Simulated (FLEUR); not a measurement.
# KTiS2: cost and accuracy of all numerical settings together

Aim: see how far the moments of KTiS2 move with all numerical settings together, and what each rung costs.

Method: PBEsol with U = 3 eV on Ti d (around mean field); all-electron FLAPW, Dirac cores, scalar-relativistic bands, in FLEUR MaX-R8.1.

## 1. Starting point

It takes space group R-3m (No. 166, trigonal). The conventional cell has a = 3.663 Å, b = 3.663 Å, c = 21.891 Å, α = 90.00°, β = 90.00°, γ = 120.00°. Nearest to K lie 6 S at 3.10 Å. Nearest to Ti lie 6 S at 2.52 Å. S has 3 Ti at 2.52 Å and 3 K at 3.10 Å nearest. Farther neighbours and most contacts between anions are not listed.

As a file:

```xyz
4
Lattice="1.8313 1.0573 7.2969 -1.8313 1.0573 7.2969 0.0000 -2.1146 7.2969" Properties=species:S:1:pos:R:3 pbc="T T T"
K     0.0000    0.0000   10.9453
Ti    0.0000    0.0000    0.0000
S     0.0000    0.0000   15.9686
S     0.0000    0.0000    5.9220
```

The cell comes from a database of computed structures and need not be the stable phase.

## 2. Rung 1 (Kmax 2.66 1/bohr, mesh 4×4×4), start ferro +

Kmax, the angular cutoffs and the mesh rise along the ladder, not all at every rung.

inpgen writes inp.xml from crystal.txt; cutoffs, mixing, functional, smearing and local orbitals are then set in the file. The k list default-1 (kpts.xml, not shown) is a Γ-centred 4×4×4 mesh; where the ranks do not divide the number of points, some are split in two of half the weight.

Contents of inp.xml:

```
<?xml version="1.0" encoding="UTF-8" standalone="no"?>
<fleurInput fleurInputVersion="0.39">
   <comment>
      KTiS2
   </comment>
   <calculationSetup>
      <cutoffs Kmax="2.66" Gmax="8.0" GmaxXC="8.0" numbands="0"/>
      <scfLoop itmax="130" minDistance="0.0001" maxIterBroyd="15" imix="Anderson" alpha="0.05" precondParam="0.0" spinf="2.0" sdNocoIR="T"/>
      <coreElectrons ctail="T" frcor="F" kcrel="0" coretail_lmax="0"/>
      <xcFunctional name="PBEs" relativisticCorrections="F"/>
      <magnetism jspins="2"/>
      <soc l_soc="F" theta="0.0" phi="0.0" spav="F"/>
      <expertModes spex="0" secvar="F"/>
      <geometryOptimization l_f="F" forcealpha="1.0" forcemix="BFGS" epsdisp="0.00001" epsforce="0.00001"/>
      <ldaU l_linMix="F" mixParam="0.05" spinf="1.0"/>
   </calculationSetup>
   <cell>
      <bzIntegration valenceElectrons="33.0" mode="hist" fermiSmearingEnergy="0.00293995">
         <kPointListSelection listName="default-1"/>
         <xi:include xmlns:xi="http://www.w3.org/2001/XInclude" href="kpts.xml"> </xi:include>
      </bzIntegration>
      <xi:include xmlns:xi="http://www.w3.org/2001/XInclude" href="sym.xml"> </xi:include>
      <bulkLattice scale="1.0">
         <bravaisMatrix>
            <row-1>    3.4606137840291584     1.9979862997149860    13.7890861444107689</row-1>
            <row-2>   -3.4606137840291584     1.9979862997149860    13.7890861444107689</row-2>
            <row-3>    0.0000000000000000    -3.9959725996000470    13.7890861443918720</row-3>
         </bravaisMatrix>
      </bulkLattice>
   </cell>
   <atomSpecies>
      <species name="Potassium (K)" element="K" atomicNumber="19">
         <mtSphere radius="2.8" gridPoints="925" logIncrement="0.013"/>
         <atomicCutoffs lmax="6" lnonsphr="4"/>
         <electronConfig flipSpins="F">
            <coreConfig>(1s1/2) (2s1/2) (2p1/2) (2p3/2)</coreConfig>
            <valenceConfig>(3s1/2) (3p1/2) (3p3/2) (4s1/2)</valenceConfig>
            <stateOccupation state="(4s1/2)" spinUp="0.500000" spinDown="0.500000"/>
         </electronConfig>
         <energyParameters s="4" p="4" d="3" f="4"/>
         <lo type="SCLO" l="0" n="3" eDeriv="0"/>
         <lo type="SCLO" l="1" n="3" eDeriv="0"/>
      </species>
      <species name="Titanium (1.002" element="Ti" atomicNumber="22">
         <mtSphere radius="2.8" gridPoints="925" logIncrement="0.013"/>
         <atomicCutoffs lmax="6" lnonsphr="4"/>
         <electronConfig flipSpins="F">
            <coreConfig>(1s1/2) (2s1/2) (2p1/2) (2p3/2)</coreConfig>
            <valenceConfig>(3s1/2) (3p1/2) (3p3/2) (4s1/2) (3d3/2) (3d5/2)</valenceConfig>
            <stateOccupation state="(3d3/2)" spinUp="0.4" spinDown="0.4"/>
            <stateOccupation state="(3d5/2)" spinUp="1.101" spinDown="0.099"/>
         </electronConfig>
         <energyParameters s="4" p="4" d="3" f="4"/>
         <ldaU l="2" U="3.0" J="0.0" l_amf="T"/>
         <lo type="SCLO" l="0" n="3" eDeriv="0"/>
         <lo type="SCLO" l="1" n="3" eDeriv="0"/>
      </species>
      <species name="Sulfur (S)" element="S" atomicNumber="16">
         <mtSphere radius="1.83" gridPoints="605" logIncrement="0.019"/>
         <atomicCutoffs lmax="6" lnonsphr="4"/>
         <electronConfig flipSpins="F">
            <coreConfig>(1s1/2) (2s1/2) (2p1/2) (2p3/2)</coreConfig>
            <valenceConfig>(3s1/2) (3p1/2) (3p3/2)</valenceConfig>
            <stateOccupation state="(3p1/2)" spinUp="0.666667" spinDown="0.666667"/>
            <stateOccupation state="(3p3/2)" spinUp="1.333333" spinDown="1.333333"/>
         </electronConfig>
         <energyParameters s="3" p="3" d="3" f="4"/>
      </species>
   </atomSpecies>
   <atomGroups>
      <atomGroup species="Potassium (K)">
         <relPos label="                   1">1.000/2.000 1.000/2.000 1.000/2.000</relPos>
         <force calculate="T" relaxXYZ="TTT"/>
      </atomGroup>
      <atomGroup species="Titanium (1.002">
         <relPos label="                   2">.0000000000 .0000000000 .0000000000</relPos>
         <force calculate="T" relaxXYZ="TTT"/>
      </atomGroup>
      <atomGroup species="Sulfur (S)">
         <relPos label="                   3">-.2705260000 -.2705260000 -.2705260000</relPos>
         <relPos label="                   4">.2705260000 .2705260000 .2705260000</relPos>
         <force calculate="T" relaxXYZ="TTT"/>
      </atomGroup>
   </atomGroups>
   <output dos="F" band="F" slice="F">
      <bandDOS minEnergy="-.5*Htr" maxEnergy="0.5*Htr" sigma="0.015" storeEVData="T"/>
      <plotting iplot="0" polar="F">
         <plot TwoD="T" vec1="  1.0  0.0  0.0" vec2="  0.0  1.0  0.0" vec3="  0.0  0.0  1.0" zero="  0.0  0.0  0.0" file="plot"/>
      </plotting>
      <moessbauerParams electricFieldGradient="F" isomerShift="F" coreHyperfine="F" valenceHyperfine="F"/>
   </output>
</fleurInput>
```

Contents of crystal.txt:

```
KTiS2
&input film=F cartesian=F /
1.83127795027  1.05728881752  7.29687014690
-1.83127795027  1.05728881752  7.29687014690
0.00000000000  -2.11457763513  7.29687014689
1.8897261246
1.0 1.0 1.0

4
19 0.50000000000  0.50000000000  0.50000000000
22 0.00000000000  0.00000000000  0.00000000000 : 1.002
16 0.72947400000  0.72947400000  0.72947400000
16 0.27052600000  0.27052600000  0.27052600000

&kpt div1=4 div2=4 div3=4 gamma=T /
```

Started as:

```
$ OMP_NUM_THREADS=1 inpgen -f crystal.txt > inpgen.log  # inp.xml is then edited as shown
$ OMP_NUM_THREADS=1 mpirun -n 4 fleur_MPI > fleur.log
```

The log of the run:

```text
Welcome to FLEUR        (www.flapw.de)
      MaX-Release 8.1          (www.max-centre.eu)

 ========== k-point set info ==========
 Selected k-point list: default-1
 k-point list type: mesh
 0 x 0 x 0
 Number of k points: 16

 ------------Calculation Setup---------------------------
 Number of MPI-tasks      :            4
 Number of PE/node        :            4
 Number of OMP-threads    :            1
 k-points in parallel     :            4
 pe's per k-point         :            1
 No of k-point loops      :            4
 Eigenvalue solver        :       lapack
 Number of basis functions:          210
 Approximate size of matrices (H+S) per k-point:         0.001 GB
 --------------------------------------------------------
 no density matrix found ... skipping LDA+U
 Reset of history
 Iteration:     1   Distance:       8.07641734 me/bohr^3
 Iteration:     2   Distance:       7.25767439 me/bohr^3
 Iteration:     3   Distance:       6.61713303 me/bohr^3
 Iteration:     4   Distance:       4.51978922 me/bohr^3
 Iteration:     5   Distance:       2.35189230 me/bohr^3
 Iteration:     6   Distance:       1.83358957 me/bohr^3
 Iteration:     7   Distance:       1.76967993 me/bohr^3
 Iteration:     8   Distance:       1.17673436 me/bohr^3
 Iteration:     9   Distance:       0.99779343 me/bohr^3
 Iteration:    10   Distance:       0.75445442 me/bohr^3
[... 19 iterations left out ...]
 Iteration:    30   Distance:       0.00138251 me/bohr^3
 Iteration:    31   Distance:       0.00135930 me/bohr^3
 Iteration:    32   Distance:       0.00137631 me/bohr^3
 Iteration:    33   Distance:       0.00158281 me/bohr^3
 Iteration:    34   Distance:       0.00071973 me/bohr^3
 Iteration:    35   Distance:       0.00044219 me/bohr^3
 Iteration:    36   Distance:       0.00027718 me/bohr^3
 Iteration:    37   Distance:       0.00022195 me/bohr^3
 Iteration:    38   Distance:       0.00011308 me/bohr^3
 Iteration:    39   Distance:       0.00004422 me/bohr^3

 ********************************************************************
 Run finished successfully
 Stop message:
   all done
 ********************************************************************

--- out.xml (last complete iteration) ---
<iteration numberForCurrentRun="   39" overallNumber="   39">
         [... left out ...]
         <bandgap value="0.0343940181" units="eV"/>
         <sumValenceSingleParticleEnergies value="-14.2159144207" units="Htr"/>
         <FermiEnergy value="0.2035931691" units="Htr"/>
         <valenceDensity>
            <mtCharges spin="1">
               <mtCharge atomType="1" total="4.0138810" s="1.0187780" p="2.9306297" d="0.0552074" f="0.0074683"/>
               <mtCharge atomType="2" total="6.0149403" s="1.1861751" p="3.2571122" d="1.5002948" f="0.0533924"/>
               <mtCharge atomType="3" total="1.6108715" s="0.5982939" p="1.0028602" d="0.0091716" f="0.0003990"/>
            </mtCharges>
            <mtCharges spin="2">
               <mtCharge atomType="1" total="4.0107974" s="1.0180902" p="2.9309731" d="0.0528959" f="0.0070824"/>
               <mtCharge atomType="2" total="5.2871923" s="1.1702780" p="3.2479696" d="0.7973980" f="0.0531497"/>
               <mtCharge atomType="3" total="1.6235192" s="0.5987227" p="1.0197686" d="0.0046704" f="0.0002404"/>
            </mtCharges>
            <spinDependentCharge spin="1" total="16.9115522" interstitial="3.6609879" mtSpheres="13.2505643"/>
            <spinDependentCharge spin="2" total="16.0884478" interstitial="3.5434197" mtSpheres="12.5450282"/>
            <totalCharge value="33.0000000000"/>
         </valenceDensity>
         [... left out ...]
         <magneticMomentsInMTSpheres units="muBohr">
            <globalMagMoment atomType="1" vec="0.00000   0.00000   0.00308"/>
            <localMagMoment atomType="1" vec="0.00000   0.00000   0.00308"/>
            <globalMagMoment atomType="2" vec="0.00000   0.00000   0.72775"/>
            <localMagMoment atomType="2" vec="0.00000   0.00000   0.72775"/>
            <globalMagMoment atomType="3" vec="0.00000   0.00000  -0.01265"/>
            <localMagMoment atomType="3" vec="0.00000   0.00000  -0.01265"/>
         </magneticMomentsInMTSpheres>
         [... left out ...]
         <totalEnergy value="    -2251.3368154050" units="Htr">
            <sumOfEigenvalues value="    -1293.1786416835">
               <coreElectrons value="-1278.9627272628"/>
               <valenceElectrons value="-14.2159144207"/>
            </sumOfEigenvalues>
            <densityCoulombPotentialIntegral value="-3397.5036511627"/>
            <densityEffectivePotentialIntegral value="-3559.3248640901"/>
            <chargeDenXCDenIntegral value="-123.8399067762"/>
            <FockExchangeEnergyValence value="0.0000000000"/>
            <FockExchangeEnergyCore value="0.0000000000"/>
         [... left out ...]
            <dftUCorrection value="-0.1306639388"/>
            <tkbTimesEntropy value="0.0013931593"/>
            <freeEnergy value="-2251.3382085643"/>
            <extrapolationTo0K value="-2251.3375119847"/>
         </totalEnergy>
         [... left out ...]
         <ldaUDensityMatrixConvergence>
            <distance spin="1" distance="0.000009"/>
            <distance spin="2" distance="0.000000"/>
         </ldaUDensityMatrixConvergence>
         <densityConvergence units="me/bohr^3">
            <chargeDensity spin="1" distance="0.0000415451"/>
            <chargeDensity spin="2" distance="0.0000088252"/>
            <overallChargeDensity distance="0.0000442217"/>
            <spinDensity distance="0.0000406474"/>
         </densityConvergence>
      </iteration>
```

Wall time 26 s (4 MPI ranks of Arm Neoverse V1, shared host); peak memory 0.24 GiB.

Spin moment in the muffin-tin sphere by atom:

```
atom  spin moment in the muffin-tin sphere (μB)
  K1                                      0.003
 Ti2                                      0.728
  S3                                     -0.013
  S4                                     -0.013
```

Read from the output:

| Quantity | Value |
| --- | --- |
| free energy | -61262.0336 eV |
| program's band gap on this mesh (in a metal only a level spacing) | 0.03439 eV |
| magnetization | 0.8231 μB |
| final state | ferromagnetic |

After 39 cycles the largest moment stands at 0.728 μB.

## 3. Rung 2 (Kmax 3.28 1/bohr, mesh 4×4×4), start ferro +

Changes to inp.xml since step 2:

```diff
@@ -6,3 +6,3 @@
    <calculationSetup>
-      <cutoffs Kmax="2.66" Gmax="8.0" GmaxXC="8.0" numbands="0"/>
+      <cutoffs Kmax="3.28" Gmax="9.8" GmaxXC="9.8" numbands="0"/>
       <scfLoop itmax="130" minDistance="0.0001" maxIterBroyd="15" imix="Anderson" alpha="0.05" precondParam="0.0" spinf="2.0" sdNocoIR="T"/>
@@ -33,3 +33,3 @@
          <mtSphere radius="2.8" gridPoints="925" logIncrement="0.013"/>
-         <atomicCutoffs lmax="6" lnonsphr="4"/>
+         <atomicCutoffs lmax="6" lnonsphr="6"/>
          <electronConfig flipSpins="F">
@@ -45,3 +45,3 @@
          <mtSphere radius="2.8" gridPoints="925" logIncrement="0.013"/>
-         <atomicCutoffs lmax="6" lnonsphr="4"/>
+         <atomicCutoffs lmax="6" lnonsphr="6"/>
          <electronConfig flipSpins="F">
@@ -59,3 +59,3 @@
          <mtSphere radius="1.83" gridPoints="605" logIncrement="0.019"/>
-         <atomicCutoffs lmax="6" lnonsphr="4"/>
+         <atomicCutoffs lmax="6" lnonsphr="6"/>
          <electronConfig flipSpins="F">
```

crystal.txt is that of step 2.

The log of the run:

```text
[banner, memory and clock lines left out]
Welcome to FLEUR        (www.flapw.de)
      MaX-Release 8.1          (www.max-centre.eu)

 ========== k-point set info ==========
 Selected k-point list: default-1
 k-point list type: mesh
 0 x 0 x 0
 Number of k points: 16

 [... set-up left out ...]
 no density matrix found ... skipping LDA+U
 Reset of history
 Iteration:     1   Distance:       8.37247217 me/bohr^3
 Iteration:     2   Distance:       7.33148403 me/bohr^3
 Iteration:     3   Distance:       6.53326580 me/bohr^3
 Iteration:     4   Distance:       4.42545228 me/bohr^3
 Iteration:     5   Distance:       2.65488818 me/bohr^3
 Iteration:     6   Distance:       2.05976418 me/bohr^3
 Iteration:     7   Distance:       2.01691924 me/bohr^3
 Iteration:     8   Distance:       1.34655452 me/bohr^3
[... lines left out ...]
[... 20 iterations left out ...]
[... lines left out ...]
 Iteration:    35   Distance:       0.00028780 me/bohr^3
 Iteration:    36   Distance:       0.00042329 me/bohr^3
 Iteration:    37   Distance:       0.00036724 me/bohr^3
 Iteration:    38   Distance:       0.00027073 me/bohr^3
 Iteration:    39   Distance:       0.00013191 me/bohr^3
 Iteration:    40   Distance:       0.00008623 me/bohr^3

 ********************************************************************
 Run finished successfully
 Stop message:
   all done
 ********************************************************************

--- out.xml (last complete iteration) ---
<iteration numberForCurrentRun="   40" overallNumber="   40">
         [... left out ...]
         <bandgap value="0.0697841354" units="eV"/>
         <sumValenceSingleParticleEnergies value="-13.6120711645" units="Htr"/>
         <FermiEnergy value="0.2211694969" units="Htr"/>
         [... left out ...]
         <magneticMomentsInMTSpheres units="muBohr">
            <globalMagMoment atomType="1" vec="0.00000   0.00000  -0.00014"/>
            <globalMagMoment atomType="2" vec="0.00000   0.00000   0.41922"/>
            <globalMagMoment atomType="3" vec="0.00000   0.00000  -0.00901"/>
         </magneticMomentsInMTSpheres>
         [... left out ...]
         <totalEnergy value="    -2251.4088043280" units="Htr">
            <sumOfEigenvalues value="    -1291.2039926911">
               <coreElectrons value="-1277.5919215266"/>
               <valenceElectrons value="-13.6120711645"/>
            </sumOfEigenvalues>
         [... left out ...]
            <freeEnergy value="-2251.4100588973"/>
            <extrapolationTo0K value="-2251.4094316127"/>
         </totalEnergy>
         [... left out ...]
         <ldaUDensityMatrixConvergence>
            <distance spin="1" distance="0.000009"/>
            <distance spin="2" distance="0.000007"/>
         </ldaUDensityMatrixConvergence>
         <densityConvergence units="me/bohr^3">
            <chargeDensity spin="1" distance="0.0000520133"/>
            <chargeDensity spin="2" distance="0.0000365216"/>
            <overallChargeDensity distance="0.0000253606"/>
            <spinDensity distance="0.0000862280"/>
         </densityConvergence>
      </iteration>
```

Elapsed: 48 s, on 4 MPI ranks; peak memory 0.27 GiB; 3.2 min of CPU time.

Spin moment in the muffin-tin sphere by atom:

```
atom  spin moment in the muffin-tin sphere (μB)
  K1                                      0.000
 Ti2                                      0.419
  S3                                     -0.009
  S4                                     -0.009
```

Numbers from this step:

```
free energy                                                       : -61263.9887 eV
program's band gap on this mesh (in a metal only a level spacing) : 0.06978 eV
magnetization                                                     : 0.4534 μB
final state                                                       : ferromagnetic
```

The largest moment moves by -0.31 μB from rung 1, at 1.9 times its CPU time.

## 4. Rung 3 (Kmax 4.1 1/bohr, mesh 8×8×8), start ferro +

The k list default-1 (kpts.xml, not shown) is a Γ-centred 8×8×8 mesh.

Changes to inp.xml since step 3:

```diff
@@ -6,3 +6,3 @@
    <calculationSetup>
-      <cutoffs Kmax="3.28" Gmax="9.8" GmaxXC="9.8" numbands="0"/>
+      <cutoffs Kmax="4.1" Gmax="12.3" GmaxXC="12.3" numbands="0"/>
       <scfLoop itmax="130" minDistance="0.0001" maxIterBroyd="15" imix="Anderson" alpha="0.05" precondParam="0.0" spinf="2.0" sdNocoIR="T"/>
@@ -33,3 +33,3 @@
          <mtSphere radius="2.8" gridPoints="925" logIncrement="0.013"/>
-         <atomicCutoffs lmax="6" lnonsphr="6"/>
+         <atomicCutoffs lmax="8" lnonsphr="6"/>
          <electronConfig flipSpins="F">
@@ -45,3 +45,3 @@
          <mtSphere radius="2.8" gridPoints="925" logIncrement="0.013"/>
-         <atomicCutoffs lmax="6" lnonsphr="6"/>
+         <atomicCutoffs lmax="8" lnonsphr="6"/>
          <electronConfig flipSpins="F">
@@ -59,3 +59,3 @@
          <mtSphere radius="1.83" gridPoints="605" logIncrement="0.019"/>
-         <atomicCutoffs lmax="6" lnonsphr="6"/>
+         <atomicCutoffs lmax="8" lnonsphr="6"/>
          <electronConfig flipSpins="F">
```

Changes to crystal.txt since step 3:

```diff
@@ -14,2 +14,2 @@
 
-&kpt div1=4 div2=4 div3=4 gamma=T /
+&kpt div1=8 div2=8 div3=8 gamma=T /
```

The log of the run:

```text
[banner, memory and clock lines left out]
Welcome to FLEUR        (www.flapw.de)
      MaX-Release 8.1          (www.max-centre.eu)

 ========== k-point set info ==========
 Selected k-point list: default-1
 k-point list type: mesh
 0 x 0 x 0
 Number of k points: 68

 [... set-up left out ...]
 no density matrix found ... skipping LDA+U
 Reset of history
 Iteration:     1   Distance:       8.41742408 me/bohr^3
 Iteration:     2   Distance:       7.36025335 me/bohr^3
 Iteration:     3   Distance:       6.54840493 me/bohr^3
 Iteration:     4   Distance:       4.35979432 me/bohr^3
[...]
[... left out ...]
            <freeEnergy value="-2251.4141191422"/>
            <extrapolationTo0K value="-2251.4136740071"/>
         </totalEnergy>
         [... left out ...]
         <ldaUDensityMatrixConvergence>
            <distance spin="1" distance="0.000005"/>
            <distance spin="2" distance="0.000001"/>
         </ldaUDensityMatrixConvergence>
         <densityConvergence units="me/bohr^3">
            <chargeDensity spin="1" distance="0.0000320847"/>
            <chargeDensity spin="2" distance="0.0000222122"/>
            <overallChargeDensity distance="0.0000509219"/>
            <spinDensity distance="0.0000212741"/>
         </densityConvergence>
      </iteration>
```

It took 5 min on 4 MPI ranks; peak memory 0.39 GiB; 20 min of CPU time.

Read from the output:

| Property | Result |
| --- | --- |
| free energy | -61264.0992 eV |
| program's band gap on this mesh (in a metal only a level spacing) | 0.01529 eV |
| magnetization | 0.9816 μB |
| final state | ferromagnetic |
| largest moment | 0.8387 μB |

The largest moment moves by +0.42 μB from rung 2, at 6.2 times its CPU time.

(Continued in part 2 of 2.)

[Logs and program files are shortened in this print: banners, set-up blocks, solver, clock and traceback lines can be left out without a mark of their own.]

[Logs are printed without paths, hosts, clocks, repeated set-up lines and the standing remarks that a program may print on its own settings, such as how far it seeks lower states.]

[Hosts, paths, dates, database ids (printed as entryN), source tags and the programs' standing remarks are cut or masked in the printed files.]

[Where a cell is said to come from a database of computed structures, the database is the Materials Project.]
